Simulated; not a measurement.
# Optical response of a layer of WS2 (model structure)

Wanted: the polarisability per area and the absorbance of a WS2 (model structure) sheet. The cell was made here by substitution or stacking, whether or not such a phase is known.

Calculated with an electronic-structure code; DFT, PBE, plane-wave PAW, default files, scalar-relativistic, independent-particle optical response without local fields.

This is a report of a sequence of runs, with most program output left out.

**1. The structure**

The cell holds 3 atoms: 1 W and 2 S. Cell: a = 3.234 Å, b = 3.234 Å, c = 30.036 Å, α = 90.0°, β = 90.0°, γ = 60.0°. All Mo replaced by W in a single layer of MoS2. Vacuum lies along c. The height across the vacuum is the one that the program set for its solve, not the one typed.

**2. Relaxation**

The structure was built or cut out here, so it is relaxed before any spectrum is computed.

This step: DFT, PBE, plane-wave PAW, default files, scalar-relativistic, relaxation.

Input file input.yaml:

```yaml
crystal:
  lattice:
    - [3.23372308, 0.0, 0.0]
    - [1.61686154, 2.80048634, 0.0]
    - [0.0, 0.0, 19.05749833]
  atoms:
    - { symbol: W, position: [0.33333333, 0.33333333, 0.5] }
    - { symbol: S, position: [0.0, 0.0, 0.41819555] }
    - { symbol: S, position: [0.66666667, 0.66666667, 0.58180445] }
  periodic: [true, true, false]
kpoints:
  mp_grid: { grid: [9, 9, 1] }
scf:
  occupations: { method: fermi_dirac, width: 0.05 }
hamiltonian:
  xc: pbe
  pseudopotentials: { kind: paw }
output:
  forces: true
  stress: true
relax:
  f_tol: 0.02
  max_steps: 50
  cell: {}
```

Launch:

```console
> dft run input.yaml --threads 4 --pin off --max-ram 8192MiB --backend cpu --events-out ev --progress --plain --runs-dir out
```

Run time: 3.8 s. Hardware: 4 threads of Arm Neoverse V2, shared host; peak memory 0.53 GiB.

With the open boundary the program solves in a cell lengthened to 30.0 Å along the normal; volumes below are of that cell.

Step by step:

```tsv
step	energy less that of the first step (eV)	largest force component (eV/Å)	volume (Å³)
1	0.0000	0.1006	272.01
2	-0.0054	0.0441	267.51
3	-0.0056	0.0030	267.07
4*	-0.0055	0.0029	267.07
```

Relaxation steps marked * repeat the geometry before them on a plane-wave basis chosen anew for their cell, so energy and pressure can jump there.

The run keeps the 12 symmetry operations that it works with, so distortions that break them were not tested.

```tsv
cell as run	before	after	change
a (Å)	3.234	3.204	-0.9 %
b (Å)	3.234	3.204	-0.9 %
```

The atoms that moved most (Å, along periodic axes as changes of fractional coordinates times the final cell, across vacuum about the mean position):

```tsv
atom	dx	dy	dz	length
S3	0.000	0.000	0.022	0.022
S2	0.000	0.000	-0.022	0.022
```

The relaxed structure:

```
W S
1.0
     3.20427    0.00000    0.00000
     1.60214    2.77498    0.00000
     0.00000    0.00000   30.03595
W S
1 2
Direct
  0.33333 0.33333 0.31724
  0.00000 0.00000 0.26460
  0.66667 0.66667 0.36989
```

The relaxation ends with a largest force component of 0.0029 eV/Å.

**3. Ground state and bands**

The self-consistent density comes first; it also tells whether there is a gap, which decides the occupations and the need for a Drude term.

This step: DFT, PBE, plane-wave PAW, default files, scalar-relativistic, ground state.

The cell differs from the one that the last finished run ended in (c 30.036 → 18.160 Å).

Input file input.yaml:

```yaml
crystal:
  lattice:
    - [3.2042717358, 0.0, 0.0]
    - [1.6021358679, 2.7749807238, 0.0]
    - [0.0, 0.0, 18.16]
  atoms:
    - { symbol: W, position: [0.3333333333, 0.3333333333, 0.5] }
    - { symbol: S, position: [0.0, 0.0, 0.4129229208] }
    - { symbol: S, position: [0.6666666667, 0.6666666667, 0.5870770792] }
kpoints:
  mp_grid: { grid: [10, 10, 1] }
  band_path:
    path:
      - [0.0, 0.0, 0.0]
      - [0.0, -0.5, 0.0]
      - [0.33333333, -0.33333333, 0.0]
      - [0.0, 0.0, 0.0]
    npoints: 20
scf:
  occupations: { method: fermi_dirac, width: 0.05 }
  n_extra_bands: 7
hamiltonian:
  xc: pbe
  pseudopotentials: { kind: paw }
output:
  forces: true
  stress: true
  populations: true
  write_bands: true
  write_density: true
  write_potential: true
  elf: true
  volumetric_format: npy
```

Run time: 1.8 s. Hardware: 4 threads; peak memory 0.45 GiB.

Read-outs, printed or worked out from the files:

```
free energy         : -12190.5610 eV
Fermi energy        : 0.6621 eV
electrons           : 26
symmetry operations : 12
gap on the path     : 0 eV
```

There are states at the Fermi level within the smearing, so the occupations stay smeared and the carriers get a Drude term. The cell is left with forces up to 0.02 eV/Å after its relaxation.

Electronic bands along the path, in eV, zero at the Fermi level; # counts the bands kept:

```tsv
point	#4	#5	#6	#7	#8	#9	#10	#11
Γ	-3.23	-0.88	-0.80	-0.80	-0.54	-0.54	3.38	3.38
halfway	-3.91	-2.59	-2.18	-1.54	0.70	0.94	2.84	3.44
M	-4.29	-3.19	-2.19	-1.94	1.62	2.30	3.77	4.07
halfway	-4.40	-3.98	-3.30	-0.73	1.36	1.84	2.99	4.25
K	-4.16	-4.16	-4.03	0.66	0.66	0.87	3.64	3.64
halfway	-3.77	-3.64	-2.40	-0.69	0.04	1.49	2.58	3.66
Γ	-3.23	-0.88	-0.80	-0.80	-0.54	-0.54	3.38	3.38
```

Valence density in the ca plane at fractional y = 0.000, with atoms of S within 0.2 Å of it. It is the smooth field of the valence electrons, not physical close to the nuclei.

Ten even steps from '0' (0.0 e/Å³) to '9' (1.0 e/Å³), each cell a mean:
```
00000000000000027969731110000000000000000000
00000000000000013798532222110000000000000000
00000000000000001234344444320000000000000000
00000000000000000112367556531000000000000000
00000000000000000122356555421000000000000000
00000000000000002465433333210000000000000000
00000000000000015999632111100000000000000000
00000000000000028938731110000000000000000000
```
Atoms in or near the plane, at fractional coordinates: S at (0.41, 0.00).

ELF in the ca plane at fractional y = 0.000, with atoms of S within 0.2 Å of it. It is the smooth field of the valence electrons, not physical close to the nuclei.

Ten even steps from '0' (0.00) to '9' (0.93), each cell a mean:
```
00000000000014799726742110000000000000000000
00000000000002589988632234321000000000000000
00000000000000135666322257765200000000000000
00000000000000000122222268887410000000000000
00000000000000012344222258876310000000000000
00000000000001367887522246653100000000000000
00000000000013699867742222110000000000000000
00000000000014899604742100000000000000000000
```
Atoms in or near the plane, at fractional coordinates: S at (0.41, 0.00).

**4. Spectrum**

The spectrum is a sum over vertical transitions between filled and empty bands at the fixed density, so many empty bands are needed.

This step: DFT, PBE, plane-wave PAW, default files, scalar-relativistic, independent-particle optical response without local fields.

input.yaml, the sections that differ from step 3:

```yaml
kpoints:
  mp_grid: { grid: [13, 13, 1] }
scf:
  occupations: { method: fermi_dirac, width: 0.1 }
output:
  optics:
    e_range: [0, 10]
    de: 0.05
    sigma: 0.1
    drude_damping: 0.05
    nscf_kmesh: { grid: [24, 24, 1] }
    bands: { spectra_wanted_up_to: 10 }
# crystal, hamiltonian: as in step 3
```

It took 23 s on 4 threads; peak memory 1.4 GiB; 90 s of CPU time.

Read-outs, printed or worked out from the files:

- strongest absorbance peak: 5.113 eV
- peak absorbance: 20.20 %
- bands summed: 41
- spectra valid up to: 14.87 eV
- program's estimate of the k-sum error in Im epsilon: 0.06 %
- electrons in the f-sum: 20.64

The absorbance of the free sheet, E ∥ x or y has structure finer than the step of the table below, so its rows give means over 0.25 eV, whole bins alone (the curve runs from 0.3 to 10 eV). Peaks (eV: height): 1.100: 15.0, 5.100: 20.2, 6.300: 18.4, 6.900: 18.9, 9.050: 14.3.

Absorbance of the free sheet, E ∥ x or y against photon energy; means over each step:

```tsv
photon energy (eV)	absorbance of the free sheet, E ∥ x or y (%)
0.50	6.48
0.75	7.22
1.00	12.0
1.25	11.0
1.50	5.63
1.75	4.07
2.00	3.45
2.25	3.87
2.50	4.75
2.75	4.34
3.00	4.51
3.25	5.62
3.50	6.26
3.75	6.31
4.00	5.23
4.25	5.86
4.50	8.95
4.75	11.2
5.00	17.1
5.25	18.7
5.50	15.1
5.75	14.5
6.00	14.8
6.25	17.4
6.50	16.7
6.75	17.7
7.00	17.0
7.25	13.8
7.50	11.4
7.75	8.42
8.00	7.22
8.25	7.32
8.50	10.6
8.75	12.7
9.00	13.6
9.25	12.0
9.50	10.6
9.75	9.89
```

The Im polarisability per area, E ∥ x or y has structure finer than the step of the table below, so its rows give means over 0.5 eV, whole bins alone (the curve runs from 0.3 to 10 eV). Peaks (eV: height): 1.10: 25.4, 5.10: 7.93.

Im polarisability per area, E ∥ x or y against photon energy; means over each step:

photon energy (eV), Im polarisability per area, E ∥ x or y (Å) and a bar:
```
      1.0       20.0 ##############################
      1.5        7.1 #########
      2.0        2.9 ##
      2.5        3.0 ##
      3.0        2.5 ##
      3.5        3.0 ##
      4.0        2.3 #
      4.5        3.4 ###
      5.0        6.3 ########
      5.5        5.3 ######
      6.0        4.7 #####
      6.5        5.1 ######
      7.0        4.5 #####
      7.5        2.7 ##
      8.0        1.6 
      8.5        2.2 #
      9.0        2.7 ##
      9.5        2.0 #
```

The Re polarisability per area, E ∥ x or y by photon energy:

```tsv
photon energy (eV)	Re polarisability per area, E ∥ x or y (Å)
0.50	-28.2
0.75	-6.27
1.00	-0.339
1.25	-14.7
1.50	-8.61
1.75	-4.83
2.00	-2.39
2.25	-0.330
2.50	-0.224
2.75	0.325
3.00	1.14
3.25	1.71
3.50	1.35
3.75	1.40
4.00	1.87
4.25	3.04
4.50	3.82
4.75	3.39
5.00	4.51
5.25	0.245
5.50	-0.0658
5.75	0.336
6.00	0.365
6.25	0.317
6.50	-0.811
6.75	-0.815
7.00	-2.53
7.25	-1.98
7.50	-2.60
7.75	-1.85
8.00	-1.32
8.25	-0.483
8.50	0.0662
8.75	-0.658
9.00	-0.624
9.25	-1.36
9.50	-1.07
9.75	-0.816
10.00	-0.495
```

**5. What came out**

```
gap on the path           : 0 eV
strongest absorbance peak : 5.11 eV
peak absorbance           : 20.2 %
```

In words: At this level (PBE, independent particles) the WS2 sheet is metallic or nearly so and absorbs 3.7 % of green light at normal incidence. In the base run the highest peak of the absorbance, the carriers’ rise at the lowest energies apart, is 20.2 % of normally incident light, at 5.11 eV (E ∥ x, up to 10 eV). The carriers' damping of 0.05 eV is typed, not computed; it shapes the response at the lowest energies. The run has no spin polarisation; magnetic order or correlation, untested here, could change the spectrum. Spin-orbit coupling is left out although heavy atoms are present. In the base run the cell is 18.2 Å high, and the in-plane polarisability is (ε − 1) times that height over 4π; a run in another cell uses its own height. The Fermi-Dirac width of 0.1 eV acts as an electron temperature of 1200 K in the carriers' term.

[Logs are printed without paths, hosts, clocks, repeated set-up lines and the standing remarks that a program may print on its own settings, such as how far it seeks lower states.]

[Hosts, paths, dates, database ids (printed as entryN), source tags and the programs' standing remarks are cut or masked in the printed files.]
